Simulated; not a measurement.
## The complex V_F-V_Mg in MgF2 (P4_2/mnm) at charge 0

One charge state (0) of a complex in MgF2 (P4_2/mnm), run in a cell of 72 host atoms with 1 F and 1 Mg taken out.

Calculated with an electronic-structure code; plane-wave PAW DFT, PBEsol; relaxation and single points of a defect supercell.

### 1. Set-up

The cell holds 70 atoms: 23 Mg and 47 F. Cell: a = 9.279 Å, b = 9.279 Å, c = 9.191 Å, α = 90.0°, β = 90.0°, γ = 90.0°. It derives from MgF2 (space group P4_2/mnm). Nearest the centre at fractional (0.326, 0.674, 0.500): F31 at 2.24 Å, F26 at 2.24 Å, F27 at 2.24 Å, F33 at 2.24 Å, Mg60 at 2.75 Å, Mg66 at 2.75 Å, F28 at 2.99 Å, F32 at 3.22 Å.

As a file:

```xyz
70
Lattice="9.2787 0.0000 0.0000 0.0000 9.2787 0.0000 0.0000 0.0000 9.1909" Properties=species:S:1:pos:R:3 pbc="T T T"
Mg    2.3197    2.3197    1.5318
Mg    0.0000    0.0000    0.0000
F     3.2315    3.2315    0.0000
F     3.7276    0.9118    1.5318
F     1.4079    1.4079    0.0000
F     0.9118    3.7276    1.5318
Mg    2.3197    2.3197    4.5955
Mg    0.0000    0.0000    3.0636
F     3.2315    3.2315    3.0636
F     3.7276    0.9118    4.5955
F     1.4079    1.4079    3.0636
F     0.9118    3.7276    4.5955
Mg    2.3197    2.3197    7.6591
Mg    0.0000    0.0000    6.1273
F     3.2315    3.2315    6.1273
F     3.7276    0.9118    7.6591
F     1.4079    1.4079    6.1273
F     0.9118    3.7276    7.6591
Mg    2.3197    6.9591    1.5318
Mg    0.0000    4.6394    0.0000
F     3.2315    7.8709    0.0000
F     3.7276    5.5512    1.5318
F     1.4079    6.0472    0.0000
F     0.9118    8.3669    1.5318
Mg    0.0000    4.6394    3.0636
F     3.2315    7.8709    3.0636
F     1.4079    6.0472    3.0636
F     0.9118    8.3669    4.5955
Mg    2.3197    6.9591    7.6591
Mg    0.0000    4.6394    6.1273
F     3.2315    7.8709    6.1273
F     3.7276    5.5512    7.6591
F     1.4079    6.0472    6.1273
F     0.9118    8.3669    7.6591
Mg    6.9591    2.3197    1.5318
Mg    4.6394    0.0000    0.0000
F     7.8709    3.2315    0.0000
F     8.3669    0.9118    1.5318
F     6.0472    1.4079    0.0000
F     5.5512    3.7276    1.5318
Mg    6.9591    2.3197    4.5955
Mg    4.6394    0.0000    3.0636
F     7.8709    3.2315    3.0636
F     8.3669    0.9118    4.5955
F     6.0472    1.4079    3.0636
F     5.5512    3.7276    4.5955
Mg    6.9591    2.3197    7.6591
Mg    4.6394    0.0000    6.1273
F     7.8709    3.2315    6.1273
F     8.3669    0.9118    7.6591
F     6.0472    1.4079    6.1273
F     5.5512    3.7276    7.6591
Mg    6.9591    6.9591    1.5318
Mg    4.6394    4.6394    0.0000
F     7.8709    7.8709    0.0000
F     8.3669    5.5512    1.5318
F     6.0472    6.0472    0.0000
F     5.5512    8.3669    1.5318
Mg    6.9591    6.9591    4.5955
Mg    4.6394    4.6394    3.0636
F     7.8709    7.8709    3.0636
F     8.3669    5.5512    4.5955
F     6.0472    6.0472    3.0636
F     5.5512    8.3669    4.5955
Mg    6.9591    6.9591    7.6591
Mg    4.6394    4.6394    6.1273
F     7.8709    7.8709    6.1273
F     8.3669    5.5512    7.6591
F     6.0472    6.0472    6.1273
F     5.5512    8.3669    7.6591
```

Screening for the image-charge correction: ε∞ = (2.03, 2.03, 2.06), ε0 = (5.73, 5.73, 4.84), from a response run on this crystal (DFPT, PBEsol) at that run's own cell.

The cell's shortest repeat is 9.2 Å.

The total moment is held at 1 μB.

### 2. Geometry, PBEsol

Random displacements of about 0.05 Å break the site symmetry at the start, so that the relaxation can reach a distorted minimum if there is one. Forces are taken at one point at (¼, ¼, ¼). The electron count is odd, so at least one spin is unpaired; this run locks the moment at 1 μB.

The input, q0_M1.relax/input.yaml:

```yaml
crystal:
  lattice:
    - [4.63936861, 0.0, 0.0]
    - [0.0, 4.63936861, 0.0]
    - [0.0, 0.0, 3.06364118]
  atoms:
    - { symbol: Mg, position: [0.5, 0.5, 0.5] }
    - { symbol: Mg, position: [0.0, 0.0, 0.0] }
    - { symbol: F, position: [0.69653738, 0.69653738, 0.0] }
    - { symbol: F, position: [0.80346262, 0.19653738, 0.5] }
    - { symbol: F, position: [0.30346262, 0.30346262, 0.0] }
    - { symbol: F, position: [0.19653738, 0.80346262, 0.5] }
  supercell: [2, 2, 3]
  defects: [{ vacancy: 27 }, { vacancy: 24 }]
basis:
  ecutwfc: 420
  xc_grid: 2
hamiltonian:
  xc: pbesol
  pseudopotentials: { kind: paw, paw: { folder: soft_1 }, xc_functional: pbe }
kpoints:
  mp_grid: { grid: [1, 1, 1], shift: [0.25, 0.25, 0.25] }
magnetization:
  spin_polarized: true
  initial_magnetization: 1
  spin_locking: { lock_magnetization: hard }
scf:
  occupations: { method: fixed }
  max_iter: 100
output:
  forces: true
  charged_corrections:
    epsilon: [2.03, 2.03, 2.06]
    static_epsilon: [5.73, 5.73, 4.84]
    defect_position: [0.325866, 0.674134, 0.5]
relax:
  f_tol: 0.02
  max_steps: 80
  random_displacement: { amplitude: 0.05, seed: 3140 }
checkpoint:
  write: "../q0_M1.relax.run"
  compress: false
  write_wavefunctions: true
  write_every: 100000
```

Started as:

```console
dft run input.yaml --threads 8 --pin off --max-ram 15073MiB --backend cpu --events-out ev --progress --plain --runs-dir out
```

Numbers of over 12 decimals in the logs are rounded to 6 here.

Log:

```text
[... repeated set-up lines and file paths are left out, and long positions are rounded to six places ...]
Engine: dft, aarch64-unknown-linux-gnu
Pseudopotentials: kind: paw
Pseudopotential: Mg, paw, valence charge 10, recommended cutoff 420 eV (normal), soft_1/Mg.paw
Pseudopotential: F, paw, valence charge 7, recommended cutoff 420 eV (normal), soft_1/F.paw
Functional definition: PBEsol
  exchange = pbesol_x
  correlation = pbesol_c
Crystal: 70 atoms, lattice volume = 791.292 Å³
Basis set: ecut = 420 eV, 15483 PW (Γ), exchange–correlation on 128×128×128 points (8 copies of the dense FFT grid, shifted against one another)
Bands: 350, of which v1, the nominal top of the filled ones, is band 280 counted from 1 (279 counted from 0)
Symmetry: 1 space group operations
k-points: 1
Non-local potential: Mg, projectors of the file, l = 0: 3, l = 1: 2, l = 2: 1
Non-local potential: F, projectors of the file, l = 0: 2, l = 1: 2, l = 2: 1
PAW form: soft (Blöchl's): semilocal exchange-correlation on the pseudo side does not see the compensation charge
PAW frozen core: Mg, regenerated for the run's functional, and the local potential with it (the file was generated under x = pbe(κ = 0.804, μ = 0.219515), c = pbe(β = 0.066725))
PAW frozen core: F, regenerated for the run's functional, and the local potential with it (the file was generated under x = pbe(κ = 0.804, μ = 0.219515), c = pbe(β = 0.066725))
PAW one-centre angular grid: Mg, 110 points (default); XC on 64 Gauss nodes
PAW one-centre angular grid: F, 110 points (default); XC on 64 Gauss nodes
Initial density: superposition of atomic densities (chi_scale 0.1, normalization cell, long waves kept (reshape's long-wave potential 0.51 eV rms))
Starting moments: Σ|m| = 1 μB on 70 of 70 sites
Initial wavefunctions: pseudopotential atomic-orbital guess
Functional: x = pbesol(κ = 0.804, μ = 0.123457), c = pbesol(β = 0.046)
SCF iter   1: F=—  HF=-81732.111015 eV  |F-HF|=—  |Δ(HF+E_count)|=         —  Δρ=6.27e-2 (↑5.63e-2 ↓6.27e-2)  dr2=7.59e1  dr2_m=8.73e-1  M=1.000 μB ∫|m|=1.080 μB  β_m=0.30  ethr=3.10e-3  ⟨swp⟩=4.0  Hψ=2084  notcnv=0  defer=136
preconditioner: auto → Resta (q_TF=auto, 2.575 Å⁻¹)  ε∞=3.0  [insulator: Δε(μ)=0.285 eV  Ē_g=18.032 eV  n_scr=250 (ndim 8)  ℏωp=25.6 eV  f_vac=0.020  ε∞_Penn≈3.0]
spin=Collinear: Resta preconditioning applied to the charge; magnetization (m = ρ↑ − ρ↓) channel mixes plain (no charge-response kernel on spin).
SCF iter   2: F=—  HF=-81715.345706 eV  |F-HF|=—  |Δ(HF+E_count)|=    1.68e1  Δρ=3.90e-2 (↑3.31e-2 ↓3.90e-2)  dr2=3.13e1  dr2_m=5.63e-1  M=1.000 μB ∫|m|=1.085 μB  β_m=0.46  ethr=3.10e-3  ⟨swp⟩=2.0  Hψ=1272  notcnv=0  defer=130
SCF iter   3: F=—  HF=-81710.285145 eV  |F-HF|=—  |Δ(HF+E_count)|=    5.06e0  Δρ=4.11e-2 (↑1.69e-2 ↓4.11e-2)  dr2=2.10e1  dr2_m=1.78e0  M=1.000 μB ∫|m|=1.132 μB  β_m=0.43  ethr=3.10e-3  ⟨swp⟩=2.5  Hψ=1273  notcnv=0  defer=130
SCF iter   4: F=—  HF=-81707.192308 eV  |F-HF|=—  |Δ(HF+E_count)|=    3.09e0  Δρ=2.84e-2 (↑6.93e-3 ↓2.84e-2)  dr2=8.27e0  dr2_m=1.28e0  M=1.000 μB ∫|m|=1.130 μB  β_m=0.49  ethr=3.10e-3  ⟨swp⟩=2.0  Hψ=1045  notcnv=0  defer=136
SCF iter   5: F=—  HF=-81707.103500 eV  |F-HF|=—  |Δ(HF+E_count)|=   8.88e-2  Δρ=2.26e-2 (↑7.58e-3 ↓2.26e-2)  dr2=5.52e0  dr2_m=5.71e-1  M=1.000 μB ∫|m|=1.105 μB  β_m=0.41  ethr=1.48e-3  ⟨swp⟩=2.0  Hψ=1104  notcnv=0  defer=137
SCF iter   6: F=—  HF=-81706.607447 eV  |F-HF|=—  |Δ(HF+E_count)|=   4.96e-1  Δρ=1.84e-2 (↑3.30e-3 ↓1.84e-2)  dr2=2.91e0  dr2_m=5.05e-1  M=1.000 μB ∫|m|=1.112 μB  β_m=0.36  ethr=9.88e-4  ⟨swp⟩=2.5  Hψ=869  notcnv=0  defer=137
SCF iter   7: F=—  HF=-81706.340222 eV  |F-HF|=—  |Δ(HF+E_count)|=   2.67e-1  Δρ=1.45e-2 (↑2.33e-3 ↓1.45e-2)  dr2=1.61e0  dr2_m=3.66e-1  M=1.000 μB ∫|m|=1.095 μB  β_m=0.58  ethr=5.21e-4  ⟨swp⟩=2.0  Hψ=764  notcnv=0  defer=137
SCF iter   8: F=—  HF=-81706.421452 eV  |F-HF|=—  |Δ(HF+E_count)|=   8.12e-2  Δρ=2.28e-2 (↑2.20e-3 ↓2.28e-2)  dr2=4.40e0  dr2_m=8.86e-1  M=1.000 μB ∫|m|=1.131 μB  β_m=0.44  ethr=2.89e-4  ⟨swp⟩=2.0  Hψ=866  notcnv=0  defer=137  recentre
SCF iter   9: F=—  HF=-81706.317850 eV  |F-HF|=—  |Δ(HF+E_count)|=   1.04e-1  Δρ=2.42e-2 (↑1.10e-3 ↓2.42e-2)  dr2=4.69e0  dr2_m=1.04e0  M=1.000 μB ∫|m|=1.127 μB  β_m=0.39  ethr=2.89e-4  ⟨swp⟩=2.0  Hψ=952  notcnv=0  defer=137
SCF iter  10: F=—  HF=-81706.318864 eV  |F-HF|=—  |Δ(HF+E_count)|=   1.01e-3  Δρ=2.08e-2 (↑9.61e-4 ↓2.08e-2)  dr2=3.57e0  dr2_m=7.52e-1  M=1.000 μB ∫|m|=1.119 μB  β_m=0.34  ethr=2.89e-4  ⟨swp⟩=2.0  Hψ=671  notcnv=0  defer=136
SCF iter  11: F=—  HF=-81706.219048 eV  |F-HF|=—  |Δ(HF+E_count)|=   9.98e-2  Δρ=7.29e-3 (↑5.75e-4 ↓7.29e-3)  dr2=4.25e-1  dr2_m=9.70e-2  M=1.000 μB ∫|m|=1.077 μB  β_m=0.34  ethr=2.89e-4  ⟨swp⟩=2.0  Hψ=723  notcnv=0  defer=133
SCF iter  12: F=—  HF=-81706.238878 eV  |F-HF|=—  |Δ(HF+E_count)|=   1.98e-2  Δρ=1.15e-2 (↑5.36e-4 ↓1.15e-2)  dr2=1.03e0  dr2_m=2.37e-1  M=1.000 μB ∫|m|=1.090 μB  β_m=0.33  ethr=7.61e-5  ⟨swp⟩=2.0  Hψ=686  notcnv=0  defer=137  recentre
SCF iter  13: F=—  HF=-81706.214655 eV  |F-HF|=—  |Δ(HF+E_count)|=   2.42e-2  Δρ=4.03e-3 (↑4.23e-4 ↓4.03e-3)  dr2=1.16e-1  dr2_m=3.09e-2  M=1.000 μB ∫|m|=1.073 μB  β_m=0.38  ethr=7.61e-5  ⟨swp⟩=2.0  Hψ=726  notcnv=0  defer=137
SCF iter  14: F=—  HF=-81706.220825 eV  |F-HF|=—  |Δ(HF+E_count)|=   6.17e-3  Δρ=5.81e-3 (↑1.86e-4 ↓5.81e-3)  dr2=2.70e-1  dr2_m=6.16e-2  M=1.000 μB ∫|m|=1.076 μB  β_m=0.45  ethr=2.08e-5  ⟨swp⟩=3.0  Hψ=665  notcnv=0  defer=137
SCF iter  15: F=—  HF=-81706.217836 eV  |F-HF|=—  |Δ(HF+E_count)|=   2.99e-3  Δρ=3.27e-3 (↑7.06e-5 ↓3.27e-3)  dr2=7.75e-2  dr2_m=1.94e-2  M=1.000 μB ∫|m|=1.073 μB  β_m=0.41  ethr=2.08e-5  ⟨swp⟩=3.0  Hψ=582  notcnv=0  defer=137
SCF iter  16: F=—  HF=-81706.216516 eV  |F-HF|=—  |Δ(HF+E_count)|=   1.32e-3  Δρ=2.45e-3 (↑5.98e-5 ↓2.45e-3)  dr2=4.44e-2  dr2_m=1.08e-2  M=1.000 μB ∫|m|=1.073 μB  β_m=0.32  ethr=1.39e-5  ⟨swp⟩=2.0  Hψ=573  notcnv=0  defer=137
SCF iter  17: F=—  HF=-81706.215745 eV  |F-HF|=—  |Δ(HF+E_count)|=   7.71e-4  Δρ=1.78e-3 (↑6.23e-5 ↓1.78e-3)  dr2=2.28e-2  dr2_m=5.79e-3  M=1.000 μB ∫|m|=1.073 μB  β_m=0.66  ethr=7.95e-6  ⟨swp⟩=1.5  Hψ=571  notcnv=0  defer=131
SCF iter  18: F=—  HF=-81706.215135 eV  |F-HF|=—  |Δ(HF+E_count)|=   6.10e-4  Δρ=9.07e-4 (↑6.86e-5 ↓9.07e-4)  dr2=6.68e-3  dr2_m=1.37e-3  M=1.000 μB ∫|m|=1.072 μB  β_m=0.54  ethr=4.07e-6  ⟨swp⟩=2.0  Hψ=731  notcnv=0  defer=136
SCF iter  19: F=—  HF=-81706.217162 eV  |F-HF|=—  |Δ(HF+E_count)|=   2.03e-3  Δρ=1.56e-3 (↑6.89e-5 ↓1.56e-3)  dr2=1.84e-2  dr2_m=4.25e-3  M=1.000 μB ∫|m|=1.073 μB  β_m=0.38  ethr=1.19e-6  ⟨swp⟩=2.0  Hψ=927  notcnv=0  defer=131  recentre
[...]
SCF iter  23: F=—  HF=-81706.216658 eV  |F-HF|=—  |Δ(HF+E_count)|=   2.46e-8  Δρ=2.63e-5 (↑2.44e-6 ↓2.63e-5)  dr2=5.66e-6  dr2_m=1.19e-6  M=1.000 μB ∫|m|=1.072 μB  β_m=0.46  ethr=1.79e-9  ⟨swp⟩=3.0  Hψ=1514  notcnv=0
SCF iter  24: F=—  HF=-81706.216659 eV  |F-HF|=—  |Δ(HF+E_count)|=   4.42e-7  Δρ=2.97e-5 (↑1.32e-6 ↓2.97e-5)  dr2=7.31e-6  dr2_m=1.59e-6  M=1.000 μB ∫|m|=1.072 μB  β_m=0.34  ethr=1.01e-9  ⟨swp⟩=3.0  Hψ=1274  notcnv=0
SCF iter  25: F=—  HF=-81706.216659 eV  |F-HF|=—  |Δ(HF+E_count)|=   3.14e-8  Δρ=1.59e-5 (↑8.94e-7 ↓1.59e-5)  dr2=2.14e-6  dr2_m=4.54e-7  M=1.000 μB ∫|m|=1.072 μB  β_m=0.32  ethr=1.01e-9  ⟨swp⟩=2.0  Hψ=997  notcnv=0
SCF iter  26: F=-81706.216659 eV  HF=-81706.216659 eV  |F-HF|=9.05e-9  |Δ(HF+E_count)|=   5.07e-8  Δρ=2.14e-6 (↑4.25e-7 ↓2.14e-6)  dr2=3.82e-8  dr2_m=8.93e-9  M=1.000 μB ∫|m|=1.072 μB  ethr=3.84e-10  ⟨swp⟩=2.0  Hψ=1001  notcnv=0
SCF 1 converged in 26 iterations: F = -81706.216659 eV  dr2 = 3.82e-8
  greatest PAW one-centre occupation: 1.000 electrons in one spin orbital (limit 2), on the Mg atom at site 52 (counted from 0), in its partial waves of l = 0
relax step   1: F+E_penalty+E_count = -81706.21665879 eV  Δ(F+E_penalty+E_count) = +0.000e0 eV  max|allowed force component| = 1.559e0 eV/Å  Δτ_max = 0.0000 Å  (26 SCF iters, dr2 threshold 1.00e-5 eV, accepted)
[... the SCF cycles and remarks between the steps are left out from here to the last step ...]
relax step   2: F+E_penalty+E_count = -81707.04866340 eV  Δ(F+E_penalty+E_count) = -8.320e-1 eV  max|allowed force component| = 8.185e-1 eV/Å  Δτ_max = 0.0996 Å  (20 SCF iters, dr2 threshold 1.00e-4 eV, accepted)
relax step   3: F+E_penalty+E_count = -81707.66987522 eV  Δ(F+E_penalty+E_count) = -6.212e-1 eV  max|allowed force component| = 1.529e-1 eV/Å  Δτ_max = 0.1137 Å  (27 SCF iters, dr2 threshold 4.19e-5 eV, accepted)
relax step   4: F+E_penalty+E_count = -81707.67815143 eV  Δ(F+E_penalty+E_count) = -8.276e-3 eV  max|allowed force component| = 1.734e-2 eV/Å  Δτ_max = 0.0293 Å  (18 SCF iters, dr2 threshold 1.46e-6 eV, accepted)
iter 1 solved again at ethr=4.07e-12 eV; its pass at ethr=3.10e-3 eV (dr2=2.28e-8 eV) is discarded
SCF iter   1: F=—  HF=-81707.678151 eV  |F-HF|=—  |Δ(HF+E_count)|=         —  Δρ=1.79e-6 (↑3.34e-7 ↓1.79e-6)  dr2=2.57e-8  dr2_m=6.09e-9  M=1.000 μB ∫|m|=1.069 μB  β_m=0.30  ethr=4.07e-12  ⟨swp⟩=1.0  Hψ=1706  notcnv=0  defer=132
SCF iter   2: F=—  HF=-81707.678151 eV  |F-HF|=—  |Δ(HF+E_count)|=   4.76e-8  Δρ=2.57e-5 (↑4.35e-7 ↓2.57e-5)  dr2=5.79e-6  dr2_m=1.17e-6  M=1.000 μB ∫|m|=1.069 μB  β_m=0.16  ethr=4.07e-12  ⟨swp⟩=3.0  Hψ=1420  notcnv=0  recentre
iter 3 did not close the SCF: its close was put off for a magnetic moment that had not settled (scf_convergence_deferred on its scf_iter line)
SCF iter   3: F=-81707.678151 eV  HF=-81707.678151 eV  |F-HF|=1.65e-8  |Δ(HF+E_count)|=   4.67e-8  Δρ=1.77e-6 (↑2.74e-7 ↓1.77e-6)  dr2=2.57e-8  dr2_m=5.83e-9  M=1.000 μB ∫|m|=1.069 μB  β_m=0.16  ethr=4.07e-12  ⟨swp⟩=1.5  Hψ=1566  notcnv=0
iter 4 did not close the SCF: its close was put off for a magnetic moment that had not settled (scf_convergence_deferred on its scf_iter line)
SCF iter   4: F=-81707.678151 eV  HF=-81707.678151 eV  |F-HF|=4.92e-9  |Δ(HF+E_count)|=   1.24e-9  Δρ=1.12e-6 (↑2.02e-7 ↓1.12e-6)  dr2=1.04e-8  dr2_m=2.27e-9  M=1.000 μB ∫|m|=1.069 μB  β_m=0.12  ethr=4.07e-12  ⟨swp⟩=1.0  Hψ=1276  notcnv=0
SCF iter   5: F=-81707.678151 eV  HF=-81707.678151 eV  |F-HF|=9.90e-10  |Δ(HF+E_count)|=   2.14e-9  Δρ=5.24e-7 (↑9.24e-8 ↓5.24e-7)  dr2=2.43e-9  dr2_m=4.70e-10  M=1.000 μB ∫|m|=1.069 μB  ethr=1.86e-12  ⟨swp⟩=1.0  Hψ=1322  notcnv=0
SCF 5 converged in 5 iterations: F = -81707.678151 eV  dr2 = 2.43e-9
relax step   5: F+E_penalty+E_count = -81707.67815145 eV  Δ(F+E_penalty+E_count) = -1.835e-8 eV  max|allowed force component| = 1.733e-2 eV/Å  Δτ_max = 0.0000 Å  (5 SCF iters, accepted)
NSCF: frozen V_eff on 1 k-points
the band table was solved once a step of the walk had ended and its energy, with any forces and stress, was formed, with the checks that follow a solve (2975 applications of the Hamiltonian). They found nothing against the state; [...]
SCF converged after 5 iterations
Magnetization: 1.0000 μB (280.0000 up, 279.0000 down)
Absolute magnetization: 1.0697 μB (∫|ρ↑−ρ↓|, with the PAW one-centre terms)
Spin contamination: 0.0010 ħ² per cell (⟨S²⟩ above its minimum at these occupations)
Per-site moments (μB) at R_I (Å): [(-1.759863282298686e-6, 0.816693), (-3.89631148989902e-5, 0.819397), (0.000890751, 0.818891), [... 67 left out ...]
Free energy (F): -81707.678151 eV
Harris-Foulkes:  -81707.678151 eV  (|F-HF|=9.90e-10)
Internal energy: -81707.678151 eV  (E = F + TS)
E sigma→0 (E₀):  -81707.678151 eV
Fermi energy:    2.045319 (↑ 1.817892, ↓ 2.045319) eV
--- Per-component energies (eV) ---
  E_band       = -9715.198603
  E_kinetic    = 10970.049755
  E_local      = -66629.617457  (includes V_loc(G=0)·N_el)
  E_nonlocal   = 8605.927328
  E_hartree    = 23577.871282
  E_xc         = -4200.796000
  E_vxc        = -5425.541270  (∫ρ·V_xc dr)
  E_paw        = -15983.424530  (= ΣΔE_a)
  E_vpaw       = -4391.789728  (= ΣTr[D̂ρ^β])
  E_aug_tail   = 0.028781  (compensation charges beyond the density's cutoff)
  E_ewald      = -38051.065948
  E_core_change = 3.348639  (= ΣΔE_core)
  E_smearing   = -0.000000  (= −TS)
  E_closure    = 0.000000  (closes the sum)
  Σ components = -81707.678151   (vs F -81707.678151, Δ=0.00e0)
--- Forces (eV/Å), atoms counted from 1 ---
  atom   1  Mg    -0.00461880    -0.00547451     0.00389730
  atom   2  Mg     0.00588534    -0.00795383     0.00163393
  [... 16 atoms left out ...]
  atom  19  Mg    -0.00749254     0.00828665     0.01373471
  [... 2 atoms left out ...]
  atom  22  F      0.00804205    -0.00944923    -0.00199646
  [... 3 atoms left out ...]
  atom  26  F      0.00038986     0.00262151    -0.00228446
  atom  27  F     -0.00680611     0.00067527    -0.00052392
  atom  28  F     -0.01166138     0.00792677     0.00058553
  [... 2 atoms left out ...]
  atom  31  F     -0.00058792     0.00364865    -0.00124803
  atom  32  F      0.00620892    -0.00884989     0.00655639
  atom  33  F      0.00028168     0.00643178     0.00097134
  [... 26 atoms left out ...]
  atom  60  Mg    -0.00674046     0.00607765     0.01732556
  [... 5 atoms left out ...]
  atom  66  Mg    -0.00471064     0.00878517    -0.01595201
  [... 4 atoms left out ...]
  max |Σ_I F_I| component: 3.97e-5 eV/Å
--- Band table (eV) ---
  k-point 0 ↑: bands = ["-69.2764", "-69.2756", "-68.8713", "-68.7232", [... 342 left out ...] "17.3990", "17.4637", "17.4663", "17.5236"]
  k-point 0 ↓: bands = ["-69.2764", "-69.2756", "-68.8713", "-68.7233", [... 342 left out ...] "17.4074", "17.4681", "17.4721", "17.5333"]
--- Relaxed structure (5 steps of the walk, 5 accepted, 0 SCFs on fresh bases) ---
  F+E_penalty+E_count = -81707.67815145 eV   max|allowed force component| = 1.733e-2 eV/Å
  atoms:
    - { symbol: Mg, position: [0.248007, 0.252356, 0.166479] }
    - { symbol: Mg, position: [0.001585, -0.000979, -6.686312359051914e-6] }
    [... 16 atoms left out ...]
    - { symbol: Mg, position: [0.250157, 0.750265, 0.170354] }
    [... 2 atoms left out ...]
    - { symbol: F, position: [0.404512, 0.596105, 0.166752] }
    [... 3 atoms left out ...]
    - { symbol: F, position: [0.360945, 0.849729, 0.317113] }
    - { symbol: F, position: [0.150673, 0.640110, 0.317442] }
    - { symbol: F, position: [0.098058, 0.902689, 0.499965] }
    [... 2 atoms left out ...]
    - { symbol: F, position: [0.360312, 0.850003, 0.682685] }
    - { symbol: F, position: [0.404567, 0.596115, 0.833193] }
    - { symbol: F, position: [0.150805, 0.639400, 0.683046] }
    [... 26 atoms left out ...]
    - { symbol: Mg, position: [0.508714, 0.491886, 0.318107] }
    [... 5 atoms left out ...]
    - { symbol: Mg, position: [0.508732, 0.491821, 0.681916] }
    [... 4 atoms left out ...]
```

Run time: 2 min. Hardware: 8 threads of Arm Neoverse V2, shared host; peak memory 3.1 GiB; 15 min of CPU time.

Step by step:

| step | energy less that of the first step (eV) | largest force component (eV/Å) |
| --- | --- | --- |
| 1 | 0.0000 | 1.5589 |
| 2 | -0.8320 | 0.8185 |
| 3 | -1.4532 | 0.1529 |
| 4 | -1.4615 | 0.0173 |
| 5 | -1.4615 | 0.0173 |

The atoms that moved most (Å, from the sites as typed, ahead of the random displacement, the mean shift of all atoms taken out):

| atom | dx | dy | dz | length |
| --- | --- | --- | --- | --- |
| F33 | -0.006 | -0.122 | 0.150 | 0.194 |
| F26 | 0.120 | 0.006 | -0.149 | 0.192 |
| F27 | -0.007 | -0.116 | -0.146 | 0.187 |
| F31 | 0.114 | 0.008 | 0.147 | 0.186 |
| Mg66 | 0.084 | -0.084 | 0.140 | 0.183 |
| Mg60 | 0.083 | -0.083 | -0.140 | 0.183 |
| F46 | -0.118 | 0.117 | 0.000 | 0.166 |
| F52 | 0.041 | -0.042 | 0.078 | 0.097 |

The largest force component ends at 0.0173 eV/Å, within the tolerance of 0.02 eV/Å. The energy fell by 1.46 eV, counted from the randomly displaced start.

Neighbours of the ideal centre at the end:

| atom | distance (Å) |
| --- | --- |
| F27 | 2.357 |
| F33 | 2.361 |
| F31 | 2.363 |
| F26 | 2.363 |
| Mg60 | 2.921 |
| Mg66 | 2.922 |
| F28 | 2.994 |
| Mg19 | 3.189 |
| Mg29 | 3.190 |
| F32 | 3.230 |
| F22 | 3.231 |

[end of part 1 of 2]

[Logs are printed without paths, hosts, clocks, repeated set-up lines and the standing remarks that a program may print on its own settings, such as how far it seeks lower states.]

[Hosts, paths, dates, database ids (printed as entryN), source tags and the programs' standing remarks are cut or masked in the printed files.]

[A defect's name tells the site on which it was built; relaxed atoms can leave that site.]

[For some hosts the program warned that the k-mesh of the response run may be too coarse for force constants and the static dielectric constant; such warnings are not shown here.]
